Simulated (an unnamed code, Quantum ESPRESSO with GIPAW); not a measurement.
# Li2GeF6: NMR parameters from first principles, part 2 of 2

Wanted: NMR shieldings and quadrupolar couplings for each site of Li2GeF6.

Quantum ESPRESSO with GIPAW; PBEsol.

So far. Step 3 (GIPAW: job nmr): In this run the largest span is that of F(1) (site symmetry m), with principal values 196.6, 200.2 and 357.7 ppm.

### 4. Quadrupolar couplings

Level of this step: DFT, PBEsol, plane-wave PAW, default files, scalar-relativistic, field gradients (unnamed code).

7Li and 73Ge have a quadrupole moment, which couples to the field gradient and broadens the lines. The gradient is a property of the ground-state density and needs no response; it is taken from a second code that counts the whole PAW charge. C_Q = eQV_zz/h, with Q = -0.0401 barn for 7Li, -0.196 barn for 73Ge.

This step: DFT, PBEsol, plane-wave PAW, default files (PAW set soft_2), scalar-relativistic, field gradients (unnamed code), on the same atoms.

Input file input.yaml:

```yaml
crystal:
  lattice:
    - [4.53792375, 0.0, 0.0]
    - [0.0, 4.53792375, 0.0]
    - [0.0, 0.0, 8.72328853]
  atoms:
    - { symbol: Ge, position: [0.5, 0.5, 0.5] }
    - { symbol: Ge, position: [0.0, 0.0, 0.0] }
    - { symbol: F, position: [0.3079353242, 0.3079353242, 0.6525973639] }
    - { symbol: F, position: [0.1920646758, 0.8079353242, 0.1525973639] }
    - { symbol: F, position: [0.8079353242, 0.1920646758, 0.1525973639] }
    - { symbol: F, position: [0.8079353242, 0.1920646758, 0.8474026361] }
    - { symbol: F, position: [0.6920646758, 0.6920646758, 0.3474026361] }
    - { symbol: F, position: [0.3079353242, 0.3079353242, 0.3474026361] }
    - { symbol: F, position: [0.1920646758, 0.8079353242, 0.8474026361] }
    - { symbol: F, position: [0.7833338685, 0.2166661315, 0.5] }
    - { symbol: F, position: [0.7166661315, 0.7166661315, 0.0] }
    - { symbol: F, position: [0.2833338685, 0.2833338685, 0.0] }
    - { symbol: F, position: [0.6920646758, 0.6920646758, 0.6525973639] }
    - { symbol: F, position: [0.2166661315, 0.7833338685, 0.5] }
    - { symbol: Li, position: [0.0, 0.0, 0.6620648064] }
    - { symbol: Li, position: [0.5, 0.5, 0.1620648064] }
    - { symbol: Li, position: [0.5, 0.5, 0.8379351936] }
    - { symbol: Li, position: [0.0, 0.0, 0.3379351936] }
kpoints:
  mp_grid: { grid: [4, 4, 2] }
scf:
  occupations: { method: fixed }
hamiltonian:
  xc: pbesol
  pseudopotentials: { kind: paw, frozen_core: stored }
output:
  forces: false
  stress: false
  efg: { quadrupole_moments_barn: { Ge: -0.196, Li: -0.0401 } }
```

Launch:

```
$ dft run input.yaml --threads 4 --pin off --max-ram 16384MiB --backend cpu --events-out ev --progress --plain --runs-dir out
```

Log:

```text
[... set-up, SCF cycles and energies left out ...]
--- PAW observables at the nuclei: V_zz in 10²¹ V/m², potentials from the cell's mean, atoms counted from 1 ---
  atom   1  Ge V_zz =    -1.412443   η = 0.2219   by run symmetry: allowed   C_q = +6.6939 MHz
  atom   2  Ge V_zz =    -1.412443   η = 0.2219   by run symmetry: allowed   C_q = +6.6939 MHz
  atom   3  F  V_zz =   +14.095527   η = 0.2873   by run symmetry: allowed
  atom   4  F  V_zz =   +14.095527   η = 0.2873   by run symmetry: allowed
  atom   5  F  V_zz =   +14.095527   η = 0.2873   by run symmetry: allowed
  atom   6  F  V_zz =   +14.095527   η = 0.2873   by run symmetry: allowed
  atom   7  F  V_zz =   +14.095527   η = 0.2873   by run symmetry: allowed
  atom   8  F  V_zz =   +14.095527   η = 0.2873   by run symmetry: allowed
  atom   9  F  V_zz =   +14.095527   η = 0.2873   by run symmetry: allowed
  atom  10  F  V_zz =   +14.732905   η = 0.2120   by run symmetry: allowed
  atom  11  F  V_zz =   +14.732905   η = 0.2120   by run symmetry: allowed
  atom  12  F  V_zz =   +14.732905   η = 0.2120   by run symmetry: allowed
  atom  13  F  V_zz =   +14.095527   η = 0.2873   by run symmetry: allowed
  atom  14  F  V_zz =   +14.732905   η = 0.2120   by run symmetry: allowed
  atom  15  Li V_zz =    +0.048885   η = 0.4002   by run symmetry: allowed   C_q = -0.0474 MHz
  atom  16  Li V_zz =    +0.048885   η = 0.4002   by run symmetry: allowed   C_q = -0.0474 MHz
  atom  17  Li V_zz =    +0.048885   η = 0.4002   by run symmetry: allowed   C_q = -0.0474 MHz
  atom  18  Li V_zz =    +0.048885   η = 0.4002   by run symmetry: allowed   C_q = -0.0474 MHz
[the lines on potentials at the nuclei are left out]
```

Elapsed: 2.4 s, on 4 threads of Arm Neoverse V1, shared host; peak memory 0.63 GiB; 8.7 s of CPU time.

Among nuclei of half-integer spin the second-order effect is largest for 73Ge on Ge (spin 9/2, C_Q 6.69 MHz): at 9.4 T it moves the centre of gravity of the MAS line by -323 ppm from δ_iso, and by a quarter of that at twice the field, by δ_Q = −(3/40)(C_Q/ν0)²(1 + η²/3)[I(I+1) − 3/4]/[I²(2I−1)²] × 10⁶ ppm with ν0 = 14.0 MHz.

### 5. NMR parameters by site

A shielding is counted from the bare nucleus and a shift from a reference compound, with the opposite sign. Here the reference is a mean over several measured solids, with the slope held at one.

Reference lines, from the same functional and files: 7Li: δ = (87.45 − σ), zero at aqueous Li+, fitted to 8 measured values, from Li2CO3, Li2O, Li2S, Li2Si2O5, LiBr, LiCl, LiF and LiPF6, with a scatter of 0.96 ppm r.m.s., with σ taken with the shape term of a sphere (7.8 ppm here). Kinds of site that fitted badly were split off after the misses were seen, so the scatter is that of the points kept.

Covalently bonded atoms count as neighbours within 1.18 times the sum of their radii. Otherwise a cation's neighbours lie within 1.2 times its shortest bond (1.3 for large cations, each anion's radius taken off where they differ), and an anion's are the cations that count it.

```csv
site,atom no.,atoms in cell,surroundings,bonds (Å),δ_iso (ppm),C_Q (MHz),η_Q
Ge,1,2,GeF6,1.81 to 1.82,-,6.69,0.22
F(1),3,8,bound to GeLi2,1.81 to 2.03,-,-,-
F(2),10,4,bound to GeLi2,1.82 to 1.98,-,-,-
Li,15,4,LiF6,1.98 to 2.03,-0.67,-0.047,0.40
```

The 2 F sites spread over 3.1 ppm in shielding, from F(1) (least shielded) to F(2).

Simulated spectrum, 7Li fast MAS, 11.7 T (193.6 MHz), central transition to second order, lines broadened by 0.5 ppm; rigid lattice, with dipolar and J couplings and satellite transitions left out: a single narrow line at -0.67 ppm.

Simulated spectrum: 19F MAS at 60 kHz, 18.8 T (753.5 MHz), lines broadened by 2 ppm; the axis counts ppm from the isotropic position of F(2), as −Δσ; rigid lattice, with dipolar and J couplings left out. Its lines over 1.5 % of the strongest:

```csv
offset (ppm),area
82.7,0.15
79.6,0.08
3.1,1.00
0.0,0.50
-76.6,0.10
-79.6,0.05
-156.2,0.03
-159.3,0.02
```

Spinning sidebands lie 79.6 ppm apart.

At this broadening the 2 isotropic lines are resolved; in a real sample the residual dipolar coupling among these abundant spins may hide that.

### 6. What came out

- 7Li shift: -0.67 ppm
- 7Li size of C_Q: 0.047 MHz
- 19F shielding without shape term: 251.5, 254.5 ppm
- 73Ge shielding without shape term: 1550 ppm
- 73Ge size of C_Q: 6.69 MHz

What this shows: 7Li has one site (LiF6), with isotropic shift -0.67 ppm and C_Q -0.05 MHz. No sound run at another cutoff or mesh is at hand, so convergence rests on the f-sum rule and on experience with these files. This build of gipaw.x prints that it is not audited and that its numbers are no references by themselves. It also reports spline_ps as false although the input sets it; why was not traced. The field gradients use PAW files made for PBE.

[Banner, clock, file and message-heading lines were taken out of the pw.x and gipaw.x logs.]

[Logs are printed without paths, hosts, clocks, repeated set-up lines and the standing remarks that a program may print on its own settings, such as how far it seeks lower states.]

[Hosts, paths, dates, database ids (printed as entryN), source tags and the programs' standing remarks are cut or masked in the printed files.]

[Where no reference line passes its bar on scatter, no shift is given, so a measured shift of this compound may stand uncompared.]

[This study's Quantum ESPRESSO runs used a patched development version (8.0dev).]
